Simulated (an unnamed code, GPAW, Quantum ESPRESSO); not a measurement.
# Angle-resolved view of monolayer PdS2, part 7 of 8

How far below the vacuum do the levels of monolayer PdS2 lie, and where along the normal do they sit? Spin–orbit coupling is left out of the bands unless a step names it.

unnamed code, Quantum ESPRESSO 7.5 and GPAW 26.7.0; DFT, PBEsol, plane-wave PAW, default files, scalar-relativistic (the session's first sound run).

So far, gap on the k-mesh (eV): step 3 (relaxing the atoms, PBEsol) 1.40; step 4 (bands by layer, PBEsol) 1.39; step 5 (Quantum ESPRESSO: self-consistent run) 1.39; step 9 (GPAW, plane waves, PBEsol, GPAW) 1.39.

### 10. GPAW with atomic orbitals

This step: DFT, PBEsol, PAW datasets of GPAW, numerical atomic orbitals (LCAO), scalar-relativistic (GPAW 26.7.0).

An atomic-orbital basis pays off in large cells; this run shows what it costs in accuracy.

File run.py:

```python
import json
import numpy as np
from ase import Atoms
from ase.parallel import paropen
from gpaw import GPAW, PW, FermiDirac, Mixer, MixerDif, setup_paths

setup_paths.insert(0, '.')
atoms = Atoms(['S', 'S', 'Pd', 'Pd', 'S', 'S'],
              cell=[[5.357712, 0.0, 0.0], [0.0, 5.470529, 0.0], [0.0, 0.0, 16.12965]],
              scaled_positions=[[0.896107, 0.888468, 0.540297], [0.603893, 0.388468, 0.540297], [0.0, 0.5, 0.5], [0.5, 0.0, 0.5], [0.396107, 0.611532, 0.459703], [0.103893, 0.111532, 0.459703]],
              pbc=(True, True, True))
params = dict(mode='lcao',
              xc='PBEsol',
              kpts={'size': (6, 6, 1), 'gamma': True},
              occupations=FermiDirac(0.02),
              nbands=-9,
              maxiter=200,
              txt='gs.txt',
              basis='dzp',
              h=0.2,
              mixer=Mixer(0.05, 8, 80))
atoms.calc = calc = GPAW(**params)
atoms.get_potential_energy()
ef = calc.get_fermi_level()
nk, ns = len(calc.get_ibz_k_points()), calc.get_number_of_spins()
out = dict(free=atoms.get_potential_energy(force_consistent=True), ef=ef, nel=calc.get_number_of_electrons(), cell=atoms.cell[:], frac=atoms.get_scaled_positions(wrap=False),
           eig=[[calc.get_eigenvalues(k, s) for k in range(nk)] for s in range(ns)], forces=atoms.get_forces(apply_constraint=False))
out['v'] = calc.get_electrostatic_potential().mean(axis=(0, 1))
out['site_potential'] = calc.get_atomic_electrostatic_potentials()
dos = calc.dos(shift_fermi_level=False)
e = ef + np.arange(-30, 12, 0.05)
out['e'], out['dos'] = e - ef, dos.raw_dos(e, width=0.12)
kpts = [[0.5, 0.0, 0.0], [0.458333, 0.0, 0.0], [0.416667, 0.0, 0.0], [0.375, 0.0, 0.0], ..., [0.5, 0.041667, 0.0]]  # list cut here
bands = calc.fixed_density(kpts=kpts, symmetry='off', txt='bands.txt')
out['band_e'] = [[bands.get_eigenvalues(k, s) for k in range(len(kpts))] for s in range(ns)]
bands.write('bands.gpw', mode='all')
with paropen('out.json', 'w') as f:
    json.dump(out, f, default=lambda a: a.tolist())
```

On the command line:

```
$ gpaw-setup -f PBEsol S > setup.log
$ gpaw-setup -f PBEsol Pd > setup.log
$ OMP_NUM_THREADS=1 mpirun -n 4 gpaw python run.py > run.log
```

Numbers of over 12 decimals in the logs are rounded to 6 here.

The program printed:

```text
__  _  _
 | _ |_)|_||  |
 |__||  | ||/\| - 26.7.0

units:  Angstrom and eV
cores:  4
OpenMP: True

Versions:

Paths:

Git-hashes:

OMP_NUM_THREADS: 1

Environment variables:
  GPAW_CPUPY:          False
  GPAW_DEBUG:          False
  GPAW_MPI_BACKEND:    cgpaw
  GPAW_MPI_OPTIONS:    None
  GPAW_NO_C_EXTENSION: False
  GPAW_NO_GPU_MPI:     False
  GPAW_TRACE:          False
  GPAW_USE_GPUS:       False

Input parameters:
  mode=LCAO(),
  basis={'default': 'dzp'},
  h=0.2,
  kpts=MonkhorstPack(size=(6, 6, 1), gamma=True),
  maxiter=200,
  mixer=Pulay(name='pulay', nmaxold=8, beta=0.05, weight=80, sigma=0.015, g_ss=None),
  nbands=-9,
  occupations=Occupations(name='fermi-dirac', width=0.02, fixmagmom=False),
  xc=XC(name='PBEsol')
    .------------.
   /|            |
  / |            |
 *  |            |
 |  |            |
 |  |            |
 |  |            |
 |  |            |
 |  |            |
 |  |            |
 |  |          S |
 | Pd     S      |
 |  |   S        |
 | S|  Pd        |
 |  |            |
 |  |            |
 |  |            |
 |  |            |
 |  |            |
 |  |            |
 |  .------------.
 | /            /
 |/            /
 *------------*

Atoms  # Å, Bohr magnetons
|   | symbol |        x |        y |        z |    initial magnetic moments |
|---|--------|----------|----------|----------|-----------------------------|
| 0 |      S | 4.801083 | 4.860390 | 8.714802 | ( 0.0000,  0.0000,  0.0000) |
| 1 |      S | 3.235485 | 2.125125 | 8.714802 | ( 0.0000,  0.0000,  0.0000) |
| 2 |     Pd | 0.000000 | 2.735264 | 8.064825 | ( 0.0000,  0.0000,  0.0000) |
| 3 |     Pd | 2.678856 | 0.000000 | 8.064825 | ( 0.0000,  0.0000,  0.0000) |
| 4 |      S | 2.122227 | 3.345404 | 7.414848 | ( 0.0000,  0.0000,  0.0000) |
| 5 |      S | 0.556629 | 0.610139 | 7.414848 | ( 0.0000,  0.0000,  0.0000) |

Unit cell  # Å
| periodic |        x |        y |         z |   lengths |    angles |
|----------|----------|----------|-----------|-----------|-----------|
|      yes | 5.357712 | 0.000000 |  0.000000 |  5.357712 | 90.000000 |
|      yes | 0.000000 | 5.470529 |  0.000000 |  5.470529 | 90.000000 |
|      yes | 0.000000 | 0.000000 | 16.129650 | 16.129650 | 90.000000 |

Number of symmetries: 2
Symmetry operations  # r_c * U_cc + t_c -> r_c
|   | kind |            matrix            |
|---|------|------------------------------|
| 0 |  E   |  1, 0, 0,  0, 1, 0,  0, 0, 1 |
| 1 |  i   | -1, 0, 0,  0,-1, 0,  0, 0,-1 |

BZ-sampling:
  Number of BZ points: 36
  Number of IBZ points: 20

  Monkhorst-Pack size: [6, 6, 1]
  Monkhorst-Pack shift: [0.083333, 0.083333, 0.0]

K-points  # in reciprocal-cell coordinates
|     |                                coordinates |     weight |
|-----|--------------------------------------------|------------|
|   0 | (  0.00000000,   0.00000000,   0.00000000) | 0.02777778 |
|   1 | (  0.00000000,   0.16666667,   0.00000000) | 0.05555556 |
|   2 | (  0.00000000,   0.33333333,   0.00000000) | 0.05555556 |
|   3 | (  0.00000000,   0.50000000,   0.00000000) | 0.02777778 |
|   4 | (  0.16666667,  -0.33333333,   0.00000000) | 0.05555556 |
|   5 | (  0.16666667,  -0.16666667,   0.00000000) | 0.05555556 |
|   6 | (  0.16666667,   0.00000000,   0.00000000) | 0.05555556 |
|   7 | (  0.16666667,   0.16666667,   0.00000000) | 0.05555556 |
|   8 | (  0.16666667,   0.33333333,   0.00000000) | 0.05555556 |
|   9 | (  0.16666667,   0.50000000,   0.00000000) | 0.05555556 |
| ... |                                            |            |
|  19 | (  0.50000000,   0.50000000,   0.00000000) | 0.02777778 |

basis functions: 106
Spin-components: 1 (collinear spins)
Bands:           37
Projectors:      32
Spin-degeneracy: 2
Datatype:        <class 'complex'>

  Storage: CPU
  Wave functions: 1_255_040 bytes (313_760 per core)

Parallelization:
  kpt:    4
  domain: 1
  band:   1

Density:
  Valence electrons: 56.0
  Components: 1
  Grid points: [28 28 80]
  Charge: 0.0  # |e|

Potential:
  Grid points: [28 28 80]

species:
  S:
    name:    Sulfur
    Z:       16.0
    valence: 6
    core:    10
    charge:  0.0  # [|e|]
    compensation charges:
      type: gauss
      rc: 0.24  # [Å]
      lmax: 2
    cutoffs:
      filter: 1.77  # [Å]
      core: 1.66  # [Å]
    projectors
    | kind |    occ | energy [eV] | rcut [Å] |
    |------|--------|-------------|----------|
    |   3s |  2.000 |     -17.192 |    0.974 |
    |   3p |  4.000 |      -6.978 |    0.979 |
    |    s |        |      10.020 |    0.974 |
    |    p |        |      20.234 |    0.979 |
    |    d |        |       0.000 |    0.900 |

    LCAO basis set for S:
      Name: dzp
      File: S.dzp.basis.gz
      Number of radial functions: 5
      Number of spherical harmonics: 13
        l=0, rc=5.5156 Bohr: 3s-sz confined orbital
        l=1, rc=6.9375 Bohr: 3p-sz confined orbital
        l=0, rc=3.0469 Bohr: 3s-dz split-valence wave
        l=1, rc=3.9375 Bohr: 3p-dz split-valence wave
        l=2, rc=6.9375 Bohr: d-type Gaussian polarization
      Number of RI-basis functions 0

  Pd:
    name:    Palladium
    Z:       46.0
    valence: 16
    core:    30
    charge:  0.0  # [|e|]
    compensation charges:
      type: gauss
      rc: 0.38  # [Å]
      lmax: 2
    cutoffs:
      filter: 2.38  # [Å]
      core: 2.28  # [Å]
    projectors
    | kind |    occ | energy [eV] | rcut [Å] |
    |------|--------|-------------|----------|
    |   5s |  0.000 |      -3.290 |    1.228 |
    |   4p |  6.000 |     -51.151 |    1.360 |
    |   5p |  0.000 |      -0.235 |    1.360 |
    |   4d | 10.000 |      -4.049 |    1.228 |
    |    s |        |      23.922 |    1.228 |
    |    d |        |      23.162 |    1.228 |

    LCAO basis set for Pd:
      Name: dzp
      File: Pd.dzp.basis.gz
      Number of radial functions: 9
      Number of spherical harmonics: 27
        l=0, rc=10.0312 Bohr: 5s-sz confined orbital
        l=1, rc=3.5312 Bohr: 4p-sz confined orbital
        l=1, rc=16.0000 Bohr: 5p-sz confined orbital
        l=2, rc=6.2031 Bohr: 4d-sz confined orbital
        l=0, rc=6.0156 Bohr: 5s-dz split-valence wave
        l=1, rc=2.4062 Bohr: 4p-dz split-valence wave
        l=1, rc=9.9375 Bohr: 5p-dz split-valence wave
        l=2, rc=3.6719 Bohr: 4d-dz split-valence wave
        l=1, rc=10.0312 Bohr: p-type Gaussian polarization
      Number of RI-basis functions 0

Reference energy: -317681.997690  # eV

eigensolver:
  <gpaw.new.lcao.eigensolver.LCAOEigensolver object at 0x1253d30ecb00>
density mixing:
  Pulay-Mixer
  Linear mixing parameters: 0.05
  Old densities: 8
[...]
|      yes | 0.000000 | 0.000000 | 16.129650 | 16.129650 | 90.000000 |

Number of symmetries: 2
Symmetry operations  # r_c * U_cc + t_c -> r_c
|   | kind |            matrix            |
|---|------|------------------------------|
| 0 |  E   |  1, 0, 0,  0, 1, 0,  0, 0, 1 |
| 1 |  i   | -1, 0, 0,  0,-1, 0,  0, 0,-1 |

BZ-sampling:
  Number of BZ points: 36
  Number of IBZ points: 20

  Monkhorst-Pack size: [6, 6, 1]
  Monkhorst-Pack shift: [0.083333, 0.083333, 0.0]

K-points  # in reciprocal-cell coordinates
|     |                                coordinates |     weight |
|-----|--------------------------------------------|------------|
|   0 | (  0.00000000,   0.00000000,   0.00000000) | 0.02777778 |
|   1 | (  0.00000000,   0.16666667,   0.00000000) | 0.05555556 |
|   2 | (  0.00000000,   0.33333333,   0.00000000) | 0.05555556 |
|   3 | (  0.00000000,   0.50000000,   0.00000000) | 0.02777778 |
|   4 | (  0.16666667,  -0.33333333,   0.00000000) | 0.05555556 |
|   5 | (  0.16666667,  -0.16666667,   0.00000000) | 0.05555556 |
|   6 | (  0.16666667,   0.00000000,   0.00000000) | 0.05555556 |
|   7 | (  0.16666667,   0.16666667,   0.00000000) | 0.05555556 |
|   8 | (  0.16666667,   0.33333333,   0.00000000) | 0.05555556 |
|   9 | (  0.16666667,   0.50000000,   0.00000000) | 0.05555556 |
| ... |                                            |            |
|  19 | (  0.50000000,   0.50000000,   0.00000000) | 0.02777778 |

basis functions: 106
Spin-components: 1 (collinear spins)
Bands:           37
Projectors:      32
Spin-degeneracy: 2
Datatype:        <class 'complex'>

  Storage: CPU
  Wave functions: 1_255_040 bytes (313_760 per core)

Parallelization:
  kpt:    4
  domain: 1
  band:   1

Density:
  Valence electrons: 56.0
  Components: 1
  Grid points: [28 28 80]
  Charge: 0.0  # |e|

Potential:
  Grid points: [28 28 80]

species:
  S:
    name:    Sulfur
    Z:       16.0
    valence: 6
    core:    10
    charge:  0.0  # [|e|]
    compensation charges:
      type: gauss
      rc: 0.24  # [Å]
      lmax: 2
    cutoffs:
      filter: 1.77  # [Å]
      core: 1.66  # [Å]
    projectors
    | kind |    occ | energy [eV] | rcut [Å] |
    |------|--------|-------------|----------|
    |   3s |  2.000 |     -17.192 |    0.974 |
    |   3p |  4.000 |      -6.978 |    0.979 |
    |    s |        |      10.020 |    0.974 |
    |    p |        |      20.234 |    0.979 |
    |    d |        |       0.000 |    0.900 |

    LCAO basis set for S:
      Name: dzp
      File: S.dzp.basis.gz
      Number of radial functions: 5
      Number of spherical harmonics: 13
        l=0, rc=5.5156 Bohr: 3s-sz confined orbital
        l=1, rc=6.9375 Bohr: 3p-sz confined orbital
        l=0, rc=3.0469 Bohr: 3s-dz split-valence wave
        l=1, rc=3.9375 Bohr: 3p-dz split-valence wave
        l=2, rc=6.9375 Bohr: d-type Gaussian polarization
      Number of RI-basis functions 0

  Pd:
    name:    Palladium
    Z:       46.0
    valence: 16
    core:    30
    charge:  0.0  # [|e|]
    compensation charges:
      type: gauss
      rc: 0.38  # [Å]
      lmax: 2
    cutoffs:
      filter: 2.38  # [Å]
      core: 2.28  # [Å]
    projectors
    | kind |    occ | energy [eV] | rcut [Å] |
    |------|--------|-------------|----------|
    |   5s |  0.000 |      -3.290 |    1.228 |
    |   4p |  6.000 |     -51.151 |    1.360 |
    |   5p |  0.000 |      -0.235 |    1.360 |
    |   4d | 10.000 |      -4.049 |    1.228 |
    |    s |        |      23.922 |    1.228 |
    |    d |        |      23.162 |    1.228 |

    LCAO basis set for Pd:
      Name: dzp
      File: Pd.dzp.basis.gz
      Number of radial functions: 9
      Number of spherical harmonics: 27
        l=0, rc=10.0312 Bohr: 5s-sz confined orbital
        l=1, rc=3.5312 Bohr: 4p-sz confined orbital
        l=1, rc=16.0000 Bohr: 5p-sz confined orbital
        l=2, rc=6.2031 Bohr: 4d-sz confined orbital
        l=0, rc=6.0156 Bohr: 5s-dz split-valence wave
        l=1, rc=2.4062 Bohr: 4p-dz split-valence wave
        l=1, rc=9.9375 Bohr: 5p-dz split-valence wave
        l=2, rc=3.6719 Bohr: 4d-dz split-valence wave
        l=1, rc=10.0312 Bohr: p-type Gaussian polarization
      Number of RI-basis functions 0

Reference energy: -317681.997690  # eV

eigensolver:
  <gpaw.new.lcao.eigensolver.LCAOEigensolver object at 0x1253d2fc8f20>
density mixing:
  Pulay-Mixer
  Linear mixing parameters: 0.05
  Old densities: 8
  Fourier metric: weight=80, sigma=0.015

occupation numbers:
  Fermi-Dirac:
    width: 0.0200  # eV

FastPoissonSolver using
    Stencil: 6*3+1=19 point O(h^6) finite-difference Laplacian
    FFT axes: [np.int64(0), np.int64(1), np.int64(2)]
    FST axes: []

xc functional:
  name: PBEsol with 2 nearest neighbor stencil
interpolation: tri-quintic # 5. degree polynomial

convergence criteria:
- Maximum [total energy] change in last 3 cyles: 0.0005 eV / valence electron
- Maximum integral of absolute [dens]ity change: 0.0001 electrons / valence electron
- Maximum integral of absolute [eigenst]ate change: 4e-08 eV^2 / valence electron
maximum number of iterations: 200

SCF iterations
|iter     |      energy | eigst |  dens |
|---------|-------------|-------|-------|
|iter:   1|  -31.948094 |      c|       |
|iter:   2|  -29.672857 |      c| -0.90 |
|iter:   3|  -26.410638 |      c| -0.98 |
|iter:   4|  -26.527508 |      c| -1.28 |
|iter:   5|  -25.950212 |      c| -1.44 |
|iter:   6|  -25.883333 |      c| -1.73 |
|iter:   7|  -25.792154 |      c| -1.81 |
|iter:   8|  -25.787461 |      c| -2.41 |
|iter:   9|  -25.786166c|      c| -2.64 |
|iter:  10|  -25.786246c|      c| -3.37 |
|iter:  11|  -25.786087c|      c| -3.29 |
|iter:  12|  -25.786086c|      c| -4.27c|

Converged in 12 steps
Energy contributions relative to reference atoms: (reference = -317681.997690)

Energy contributions:
  Kinetic:         -29.664926
  Coulomb:          20.152019
  Zero:              0.340146
  External:          0.000000
  Xc:              -16.613326
  Entropy:          -0.000000
  Spinorbit:         0.000000
  ----------------------------
  Free energy:     -25.786086
  Extrapolated:    -25.786086

dipole moment: (-16.218999, -16.560521, -0.000000)  # |e|*Ang

Fermi level: -2.369
Eigenvalues  # (at kpt = [0.000, 0.000, 0.000])
| band index |      eig [eV] | occ [0-2] |
|------------|---------------|-----------|
|          0 |       -53.519 |     2.000 |
|        ... |               |           |
|         20 |        -5.763 |     2.000 |
|         21 |        -5.551 |     2.000 |
|         22 |        -5.076 |     2.000 |
|         23 |        -5.059 |     2.000 |
|         24 |        -4.362 |     2.000 |
|         25 |        -3.789 |     2.000 |
|         26 |        -3.625 |     2.000 |
|         27 |        -2.831 |     2.000 |
|         28 |        -0.755 |     0.000 |
|         29 |        -0.361 |     0.000 |
|         30 |        -0.174 |     0.000 |
|         31 |         0.459 |     0.000 |
|         32 |         2.479 |     0.000 |
|         33 |         2.492 |     0.000 |
|         34 |         2.801 |     0.000 |
|         35 |         4.184 |     0.000 |
|         36 |         4.256 |     0.000 |

Gap: 1.281 eV
Transition (v -> c):
  (s=0, k=0, n=27, [0.00, 0.00, 0.00]) -> (s=0, k=19, n=28, [0.50, 0.50, 0.00])
Direct/indirect transitions are different
Direct gap: 1.669 eV
Transition at: (s=0, k=12, n=27, [0.33, 0.00, 0.00])

Forces  # eV/Ang
|        x |        y |        z |
|----------|----------|----------|
|  0.06827 |  0.02481 |  0.42444 |  # S    0
| -0.06827 |  0.02481 |  0.42444 |  # S    1
|  0.00000 |  0.00000 |  0.00000 |  # Pd   2
|  0.00000 |  0.00000 |  0.00000 |  # Pd   3
|  0.06827 | -0.02481 | -0.42444 |  # S    4
| -0.06827 | -0.02481 | -0.42444 |  # S    5

```

Numbers from this step:

```
free energy                                                         : -25.79 eV
Fermi energy                                                        : -2.369 eV
gap on the k-mesh                                                   : 1.281 eV
ionisation potential, upper face                                    : 5.591 eV
upper vacuum level less the lowest empty level (Kohn–Sham affinity) : 4.311 eV
ionisation potential, lower face                                    : 5.591 eV
```

A(k,E), total over k along the path and E. Zero: valence-band maximum.

Ten even steps from '_' (0.23 eV⁻¹) to '@' (5.24 eV⁻¹), each cell a mean:
```
________......__..::....____________..::--------::::..______
____________________________________________________________
______________........________________..::------::..........
--------------::::::::::::::....::--==--::......::----------
____..----==========--::::------::..________________________
::------::::::::::::--==========--::..__________....::----::
::::....__________________........::--====----==----::::::::
__________________________________________....______________
..........................______________________________....
==--::::::::::::::::::::::--======--::......__....::--======
..::::--==================------==++**####**++++++==::::....
##****++==----------==++##%%%%%%%%%%####@@@@@@@@@@%%%%######
++++******++++====++**####******++++==++##@@@@%%**====++++++
##******######**##%%##++--::....::--**%%**++==++##%%%%%%####
++++======++##@@%%++======++====++##**++++======++++++++++++
====++++++++++====++========**##++--::..............::======
====++++++==::::::::==++****++++--::......____..::--========
..........--++**++==----::::::::--==++++******++==--::......
------==============================================--------
::::::::::----::--------::..............________....::::::::
--------::..........::----============----------------------
....................__________________......................
```
Columns: k along the path (Å⁻¹) from 0 to 2.32; rows upwards: E (eV) from -7.24 to 4.93.

[end of part 7 of 8]

[Logs are printed without paths, hosts, clocks, repeated set-up lines and the standing remarks that a program may print on its own settings, such as how far it seeks lower states.]

[Hosts, paths, dates, database ids (printed as entryN), source tags and the programs' standing remarks are cut or masked in the printed files.]

[Maps of the electrostatic potential energy from the unnamed code leave out the sawtooth potential of an applied field or a dipole correction, so their vacuum need not be flat; work functions include it.]
